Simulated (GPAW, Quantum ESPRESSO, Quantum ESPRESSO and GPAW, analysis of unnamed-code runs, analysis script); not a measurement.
**Do two programs agree on Y_Al in AlN (P6_3mc)? (Quantum ESPRESSO and GPAW)**

Aim: the levels of Y_Al in AlN (P6_3mc) from two independent programs, on the same model: a cell of 72 host atoms with 1 Al taken out and 1 Y put in. One script applies the same correction to both.

Calculated with Quantum ESPRESSO and GPAW; two programs on one cell.

### 1. Set-up

The cell holds 72 atoms: 35 Al, 36 N and 1 Y. Its edges and angles: a = 9.345 Å, b = 9.345 Å, c = 9.978 Å, α = 90.0°, β = 90.0°, γ = 120.0°. It derives from AlN (space group P6_3mc). Nearest the centre at fractional (0.444, 0.556, 0.500): Y34 at 0.00 Å, N11 at 1.89 Å, N43 at 1.89 Å, N35 at 1.89 Å, N40 at 1.90 Å, Al9 at 3.08 Å, Al13 at 3.08 Å, Al41 at 3.08 Å.

Structure file:

```
CELL_PARAMETERS angstrom
9.34497 0.00000 0.00000
-4.67248 8.09298 0.00000
0.00000 0.00000 9.97783
ATOMIC_POSITIONS crystal
Al 0.22222 0.11111 0.24956
Al 0.11111 0.22222 0.49956
N 0.22222 0.11111 0.44044
N 0.11111 0.22222 0.19044
Al 0.22222 0.11111 0.74956
Al 0.11111 0.22222 0.99956
N 0.22222 0.11111 0.94044
N 0.11111 0.22222 0.69044
Al 0.22222 0.44444 0.24956
Al 0.11111 0.55556 0.49956
N 0.22222 0.44444 0.44044
N 0.11111 0.55556 0.19044
Al 0.22222 0.44444 0.74956
Al 0.11111 0.55556 0.99956
N 0.22222 0.44444 0.94044
N 0.11111 0.55556 0.69044
Al 0.22222 0.77778 0.24956
Al 0.11111 0.88889 0.49956
N 0.22222 0.77778 0.44044
N 0.11111 0.88889 0.19044
Al 0.22222 0.77778 0.74956
Al 0.11111 0.88889 0.99956
N 0.22222 0.77778 0.94044
N 0.11111 0.88889 0.69044
Al 0.55556 0.11111 0.24956
Al 0.44444 0.22222 0.49956
N 0.55556 0.11111 0.44044
N 0.44444 0.22222 0.19044
Al 0.55556 0.11111 0.74956
Al 0.44444 0.22222 0.99956
N 0.55556 0.11111 0.94044
N 0.44444 0.22222 0.69044
Al 0.55556 0.44444 0.24956
Y 0.44444 0.55556 0.49956
N 0.55556 0.44444 0.44044
N 0.44444 0.55556 0.19044
Al 0.55556 0.44444 0.74956
Al 0.44444 0.55556 0.99956
N 0.55556 0.44444 0.94044
N 0.44444 0.55556 0.69044
Al 0.55556 0.77778 0.24956
Al 0.44444 0.88889 0.49956
N 0.55556 0.77778 0.44044
N 0.44444 0.88889 0.19044
Al 0.55556 0.77778 0.74956
Al 0.44444 0.88889 0.99956
N 0.55556 0.77778 0.94044
N 0.44444 0.88889 0.69044
Al 0.88889 0.11111 0.24956
Al 0.77778 0.22222 0.49956
N 0.88889 0.11111 0.44044
N 0.77778 0.22222 0.19044
Al 0.88889 0.11111 0.74956
Al 0.77778 0.22222 0.99956
N 0.88889 0.11111 0.94044
N 0.77778 0.22222 0.69044
Al 0.88889 0.44444 0.24956
Al 0.77778 0.55556 0.49956
N 0.88889 0.44444 0.44044
N 0.77778 0.55556 0.19044
Al 0.88889 0.44444 0.74956
Al 0.77778 0.55556 0.99956
N 0.88889 0.44444 0.94044
N 0.77778 0.55556 0.69044
Al 0.88889 0.77778 0.24956
Al 0.77778 0.88889 0.49956
N 0.88889 0.77778 0.44044
N 0.77778 0.88889 0.19044
Al 0.88889 0.77778 0.74956
Al 0.77778 0.88889 0.99956
N 0.88889 0.77778 0.94044
N 0.77778 0.88889 0.69044
```

Known beforehand: the electronic dielectric constant, (4.51, 4.51, 4.73) along x, y and z, and the static one, (8.19, 8.19, 9.69) along x, y and z, from a response run on this crystal (DFPT, PBEsol, ph.x of Quantum ESPRESSO) at that run's own cell.

The cell's shortest repeat is 9.3 Å.

### 2. Quantum ESPRESSO: the charge states

Each charge needs its own total energy at its own relaxed structure. The first state starts from small random displacements of the atoms near the defect, and the others from the structure of a charge already relaxed. A uniform background keeps charged cells neutral.

Method: Quantum ESPRESSO plane-wave DFT, PBEsol, GBRV 1.5 PBEsol potentials. One state in full; the table below says how the others differ.

pw.in reads:

```
&CONTROL
  calculation = 'relax'
  prefix = 'pwscf'
  outdir = './tmp'
  pseudo_dir = './pseudo'
  tprnfor = .true.
  disk_io = 'low'
  nstep = 70
  forc_conv_thr = 0.00097
  etot_conv_thr = 0.0001
/
&SYSTEM
  ibrav = 0
  nat = 72
  ntyp = 3
  ecutwfc = 40
  ecutrho = 324
  nbnd = 153
  occupations = 'fixed'
  nspin = 2
  starting_magnetization(1) = 0.1667
  starting_magnetization(2) = 0.1
  starting_magnetization(3) = 0.0455
  tot_magnetization = 1
  tot_charge = -1
  nosym = .true.
/
&ELECTRONS
  conv_thr = 7d-08
  electron_maxstep = 100
  mixing_beta = 0.3
/
&IONS
  ion_dynamics = 'bfgs'
/
ATOMIC_SPECIES
Al    26.9815 al_pbesol_v1.uspp.F.UPF
N     14.0070 n_pbesol_v1.2.uspp.F.UPF
Y     88.9058 y_pbesol_v1.4.uspp.F.UPF
CELL_PARAMETERS angstrom
   9.3449669907   -0.0000000009    0.0000000000
  -4.6724836458    8.0929788935    0.0000000000
   0.0000000000    0.0000000000    9.9778323650
ATOMIC_POSITIONS crystal
Al     0.2221128081    0.1109215620    0.2495281979
Al     0.1056577698    0.2188237136    0.4991014900
[... 6 atom lines left out ...]
Al     0.2154929898    0.4413044851    0.2440012896
[... 1 atom line left out ...]
N      0.1929152577    0.4303076695    0.4302231686
[... 1 atom line left out ...]
Al     0.2193259978    0.4430483145    0.7572083813
[... 20 atom lines left out ...]
Y      0.4447043451    0.5550493378    0.4958920432
N      0.5699120123    0.4298689000    0.4300801799
N      0.4448055186    0.5554590557    0.1959012401
Al     0.5568560589    0.4429888479    0.7573474952
[... 2 atom lines left out ...]
N      0.4445540002    0.5553474988    0.7149269712
Al     0.5588762805    0.7847195113    0.2440555581
[... 1 atom line left out ...]
N      0.5694564595    0.8069866030    0.4303630962
[... 1 atom line left out ...]
Al     0.5567783807    0.7806191390    0.7572432132
[... 20 atom lines left out ...]
Al     0.7809175211    0.8941155282    0.4991420085
[... 5 atom lines left out ...]
N      0.7767485409    0.8881265798    0.6906899632
K_POINTS crystal
1
0.25 0.25 0.25 1.0
```

pp_potential.in reads:

```
&INPUTPP
  prefix = 'pwscf'
  outdir = './tmp'
  filplot = 'potential.dat'
  plot_num = 11
/
&PLOT
  nfile = 1
  filepp(1) = 'potential.dat'
  iflag = 3
  output_format = 6
  fileout = 'potential.cube'
/
```

On the command line:

```
> OMP_NUM_THREADS=1 mpirun -n 4 pw.x -in pw.in > pw.out
> OMP_NUM_THREADS=1 mpirun -n 4 pp.x -in pp_potential.in > pp_potential.out
```

Log:

```text
[shortened: banners, details of potentials and solvers, and blank lines are left out]
     Message from routine setup:
     the system is metallic, specify occupations
     one sub-group per band group will be used
     scalapack distributed-memory algorithm (size of sub-group:  2*  2 procs)
     bravais-lattice index     =            0
     lattice parameter (alat)  =      17.6594  a.u.
     unit-cell volume          =    5092.3587 (a.u.)^3
     number of atoms/cell      =           72
     number of atomic types    =            3
     number of electrons       =       297.00 (up: 149.00, down: 148.00)
     number of Kohn-Sham states=          153
     kinetic-energy cutoff     =      40.0000  Ry
     charge density cutoff     =     324.0000  Ry
     scf convergence threshold =      7.0E-08
     mixing beta               =       0.3000
     number of iterations used =            8  plain     mixing
     energy convergence thresh.=      1.0E-04
[...]
k = 0.2500 0.4330 0.2341 ( 21770 PWs)   bands (ev):
   -31.4140 -12.1127 -12.0161 -11.8371  -7.6555  -7.3565  -7.2819  -7.1626
[...]
highest occupied, lowest unoccupied level (ev):    11.5689   12.1557
!    total energy              =   -1056.06316492 Ry
     estimated scf accuracy    <          5.8E-10 Ry
[...]
total magnetization       =     1.00 Bohr mag/cell
     absolute magnetization    =     1.06 Bohr mag/cell
     convergence has been achieved in   7 iterations
     Forces acting on atoms (cartesian axes, Ry/au):
     atom    1 type  1   force =     0.00018067    0.00020337   -0.00013495
[...]
Total force =     0.002568     Total SCF correction =     0.000052
[...]
bfgs converged in  21 scf cycles and  20 bfgs steps
[...]
End of BFGS Geometry Optimization
     Final energy             =   -1056.0631649180 Ry
[...]
ATOMIC_POSITIONS (crystal)
Al               0.2220623042        0.1106829993        0.2500032214
[...]
JOB DONE.
```

Run time: 33 min. Hardware: 4 MPI ranks of Arm Neoverse V2, shared host; peak memory 2.4 GiB; 2.2 h of CPU time.

The runs, on 4 MPI ranks of Arm Neoverse V2, shared host:

```
charge  moment held (μB)                k-points  occupations    outcome  force calls  largest force component (eV/Å)     time
     0           no spin  one point at (¼, ¼, ¼)        fixed  converged           11                           0.018  8.1 min
    −1                 1  one point at (¼, ¼, ¼)        fixed  converged           21                           0.017   33 min
    +1                 1  one point at (¼, ¼, ¼)        fixed  converged           14                           0.021   24 min
```

### 3. GPAW: the charge states

Each charge needs its own total energy at its own relaxed structure. GPAW starts from the structures that Quantum ESPRESSO relaxed in the same cell. A uniform background keeps charged cells neutral.

Method: GPAW plane-wave PAW DFT, PBEsol. One state in full; the table below says how the others differ.

run.py reads:

```python
import numpy as np
from ase.io import read, write
from ase.parallel import parprint, world
from gpaw import GPAW, PW
from gpaw import setup_paths
from ase.optimize import BFGS

setup_paths.insert(0, '.')
atoms = read('POSCAR')
magmoms = np.zeros(len(atoms))
magmoms[[33, 42, 10, 34, 39]] = 1 / 5
atoms.set_initial_magnetic_moments(magmoms)
calc = GPAW(mode=PW(550),
            xc='PBEsol',
            kpts=[[0.25, 0.25, 0.25]],
            charge=-1,
            occupations={'name': 'fermi-dirac', 'width': 0.001, 'fixmagmom': True},
            nbands=157,
            convergence={'density': 1e-05, 'forces': 0.001},
            maxiter=150,
            symmetry='off',
            txt='gpaw.txt')
atoms.calc = calc
opt = BFGS(atoms, trajectory='relax.traj', logfile='-')
done = opt.run(fmax=0.025, steps=80)
parprint('Converged:', done)
energy = atoms.get_potential_energy()
forces = atoms.get_forces()
parprint(f'Energy: {energy:.6f} eV, largest force {np.linalg.norm(forces, axis=1).max():.4f} eV/A')
calc.write('gs.gpw')
write('final.xyz', atoms)
parprint('Moments:', atoms.get_magnetic_moments().round(3))
for s in range(calc.get_number_of_spins()):
    parprint('Levels (eV), spin', s, calc.get_eigenvalues(kpt=0, spin=s)[-16:].round(3))
field = calc.get_electrostatic_potential()
if world.rank == 0:
    np.save('potential.npy', field)
field = calc.get_pseudo_density()
if world.rank == 0:
    np.save('density.npy', field)
field = calc.get_pseudo_density(spin=0) - calc.get_pseudo_density(spin=1)
if world.rank == 0:
    np.save('spin.npy', field)
```

POSCAR reads:

```
Al N  Al N  Al N  Al N  Al N  Al N  Al N  Al N  Al Y  N  Al N  Al N  Al N  Al N  Al N  Al N  Al N  Al N  Al N 
 1.0000000000000000
     9.3449669903622752   -0.0000000007526565    0.0000000000000000
    -4.6724836453524281    8.0929788937138198    0.0000000000000000
    -0.0000000000000000   -0.0000000000000000    9.9778323648025804
 Al  N   Al  N   Al  N   Al  N   Al  N   Al  N   Al  N   Al  N   Al  Y   N   Al  N   Al  N   Al  N   Al  N   Al  N   Al  N   Al  N   Al  N   Al  N  
   2   2   2   2   2   2   2   2   2   2   2   2   2   2   2   2   1   1   2   2   2   2   2   2   2   2   2   2   2   2   2   2   2   2   2   2   2
Direct
  0.2220623041804421  0.1106829992916960  0.2500032213644878
  0.1040501289057017  0.2179220818678264  0.4998209190026017
[... 6 atom lines left out ...]
  0.2140579940628030  0.4406171502024966  0.2457770506998458
[... 1 atom line left out ...]
  0.1884086944851606  0.4282155802109101  0.4309209081764591
[... 14 atom lines left out ...]
  0.4455133026233823  0.2196824838447901  0.4989171429770926
[... 7 atom lines left out ...]
  0.4488634542356299  0.5586228063161217  0.4932455329408262
  0.5674159442561885  0.4259541355877312  0.4253411961444443
  0.4433994107039084  0.5549532422447624  0.1946524890809738
  0.5581078963713624  0.4452828539258827  0.7561018851766488
[... 2 atom lines left out ...]
  0.4425596222863181  0.5539140614448063  0.7172594079352400
[... 2 atom lines left out ...]
  0.5681995059554075  0.8106677067673894  0.4248582436117220
[... 1 atom line left out ...]
  0.5588010957685957  0.7788333915880927  0.7555494458908439
[... 12 atom lines left out ...]
  0.7741987426571729  0.5603520169958465  0.5024819777211760
[... 7 atom lines left out ...]
  0.7740275190518124  0.8809770143429219  0.5029553198290365
[... 5 atom lines left out ...]
  0.7809553756543449  0.8916818791970408  0.6958955345813830
```

On the command line:

```
> gpaw-setup -f PBEsol Al N Y
> OMP_NUM_THREADS=1 mpirun -n 4 gpaw python run.py > stdout
```

Log:

```text
[shortened: banners, details of potentials and solvers, and blank lines are left out]
Input parameters:
  mode=PW(ecut=550.0),
  charge=-1,
  convergence={'density': 1e-05, 'forces': 0.001},
  kpts=KPoints(kpts=array([[0.25, 0.25, 0.25]])),
  maxiter=150,
  nbands=157,
  occupations=Occupations(name='fermi-dirac', width=0.001, fixmagmom=True),
  symmetry=Symmetry(point_group=False, time_reversal=False),
  xc=XC(name='PBEsol')
Atoms  # Å, Bohr magnetons
|    | symbol |         x |        y |        z |    initial magnetic moments |
|  0 |     Al |  1.558000 | 0.895755 | 2.494490 | ( 0.0000,  0.0000,  0.0000) |
[...]
Unit cell  # Å
| periodic |         x |         y |        z |  lengths |     angles |
|      yes |  9.344967 | -0.000000 | 0.000000 | 9.344967 |  90.000000 |
|      yes | -4.672484 |  8.092979 | 0.000000 | 9.344967 |  90.000000 |
|      yes | -0.000000 | -0.000000 | 9.977832 | 9.977832 | 120.000001 |
[...]
|  0.00555 |  0.00550 | -0.00178 |  # Al   0
[...]
SCF iterations
|iter     | |      energy | eigst |  dens |force |  magmom |
[...]
Converged in 7 steps
[...]
Energy contributions relative to reference atoms: (reference = -375826.832393)
Energy contributions:
  Kinetic:         636.386550
  Coulomb:        -515.549718
  Zero:             -2.247692
  External:          0.000000
  Xc:             -659.080778
  Entropy:          -0.000000
[...]
Free energy:    -540.491637
  Extrapolated:   -540.491637
[...]
Total magnetic moment: (0.000000, 0.000000, 1.000002)
Local magnetic moments
|        x |        y |         z |
| 0.000000 | 0.000000 |  0.000559 |  # Al   0
[...]
Fermi levels: 10.712, 9.780
[...]
| band index |      eig [eV] | occ [0-1] |      eig [eV] | occ [0-1] |
|          0 |       -32.542 |     1.000 |       -32.459 |     1.000 |
[...]
Gap: 0.589 eV
[...]
Forces  # eV/Ang
|        x |        y |        z |
|  0.00155 | -0.00058 |  0.00270 |  # Al   0
[key lines of the parts left out:]
dipole moment: (-3.337377, -4.025241, 78.994388)  # |e|*Ang
```

Hardware: 4 MPI ranks.

The runs, on 4 MPI ranks of Arm Neoverse V2, shared host:

```
charge  moment held (μB)                k-points    occupations    outcome  force calls  largest force component (eV/Å)
     0           no spin  one point at (¼, ¼, ¼)  0.001 eV wide  converged            3                           0.014
    −1                 1  one point at (¼, ¼, ¼)  0.001 eV wide  converged            4                           0.024
    +1                 1  one point at (¼, ¼, ¼)  0.001 eV wide  converged            3                           0.015
```

### 4. Corrections

A charged cell interacts with its periodic copies and the background. The energy of a point charge, screened by the host's static dielectric constant, removes the leading part. The potential at far atoms (Gaussian weight of 0.7 Å), less the host's and less the model's, gives a shift, which enters times the charge. Each program has its own host run, band edges and elemental references.

Quantum ESPRESSO, by state, in eV:

```
charge  moment (μB)  energy over the host, electrons at the valence top  point-charge term  shift at far sites  its spread  correction
     0            0                                            -1168.47              0.000               0.218       0.046       0.000
    −1            1                                            -1163.61              0.261               0.267       0.078      -0.006
    +1            1                                            -1168.78              0.261               0.183       0.062       0.444
```

GPAW, by state, in eV:

```
charge  moment (μB)  energy over the host, electrons at the valence top  point-charge term  shift at far sites  its spread  correction
     0            0                                               0.455              0.000               0.097       0.049       0.000
    −1            1                                               5.184              0.261               0.146       0.080       0.115
    +1            1                                               0.259              0.261               0.061       0.063       0.322
```

### 5. Side by side

Gap and levels in eV, each from its own valence top; in brackets without the correction:

```
         program    gap          (+1/0)         (0/−1)
Quantum ESPRESSO  4.075  -0.134 (0.310)  4.854 (4.861)
            GPAW  4.046  -0.126 (0.196)  4.845 (4.729)
```

Formation energies in eV, Fermi level at the valence top, the exchanged atoms taken from or given to their elements:

```
charge  Quantum ESPRESSO   GPAW  difference
    +1             1.632  1.555      -0.077
     0             1.498  1.429      -0.069
    −1             6.353  6.274      -0.079
```

### 6. Results

* difference in the gap: 0.029 eV
* largest difference in a level: 0.009 eV
* largest difference in a formation energy: 0.079 eV

What this shows: The corrected levels differ by at most 0.009 eV, at (0/−1), the gaps by 0.029 eV and the formation energies by 0.079 eV. Quantum ESPRESSO gives no stable level inside the gap between charges −1 and +1 (the lowest state changes at (+1/0) -0.13 and (0/−1) 4.85 eV), in a gap of 4.08 eV. GPAW gives no stable level inside the gap between charges −1 and +1 (the lowest state changes at (+1/0) -0.13 and (0/−1) 4.84 eV), in a gap of 4.05 eV. From the first structures the second relaxations gained at most 0.002 eV. Uncorrected, the levels differ by up to 0.13 eV, since the programs set the zero of the potential differently; the shift at far sites takes that out. The remarks that follow take the numbers of Quantum ESPRESSO. Of the steps between neighbouring charges, (+1/0) (-0.13 eV) and (0/−1) (4.85 eV) lie outside the gap. Where such a step puts a carrier into a host band, it costs more at these k-points than at the band edge (no band-filling term is applied), and its value means little; where the carrier stays bound, the too small gap or a large relaxation puts the step outside. At this k-point the host supercell misses the unit cell's energy on a dense mesh by 0.016 eV an atom, so the levels may move on a mesh. At charge +1 the lowest empty level stands within 0.1 eV of the host's valence top or under it, so that hole isn't clearly bound. Under N-rich conditions the lowest formation energy of the charges run is negative for Fermi levels from 0.00 to 4.08 eV. The foreign element is taken from its own standard phase; compounds that it forms with the host's elements would lower its chemical potential, for oxides and fluorides by several eV, and raise these energies as much. Where the chemical potentials rest on the N2 molecule, as in the limit rich in that element, it is taken at 0 K, with no correction of the binding and no zero-point energy. Core time for the states listed: 4.4 h with Quantum ESPRESSO, the first from displaced ideal sites and the others chained to it, on shared hosts. Agreement tests the programs, not the model: both share the functional, the cell, the sampling and the correction. What this leaves open: one k-point off the zone centre stands for the whole zone; PBEsol makes the gap too small and tends to spread out bound carriers.

[Logs are printed without paths, hosts, clocks, repeated set-up lines and the standing remarks that a program may print on its own settings, such as how far it seeks lower states.]

[Hosts, paths, dates, database ids (printed as entryN), source tags and the programs' standing remarks are cut or masked in the printed files.]

[Where a table of states has a column of steps, it counts the stored structures, which are thinned; the runs took as many ionic steps or more.]

[For some hosts the program warned that the k-mesh of the response run may be too coarse for force constants and the static dielectric constant; such warnings are not shown here.]

[This study's Quantum ESPRESSO runs used version 7.5.]
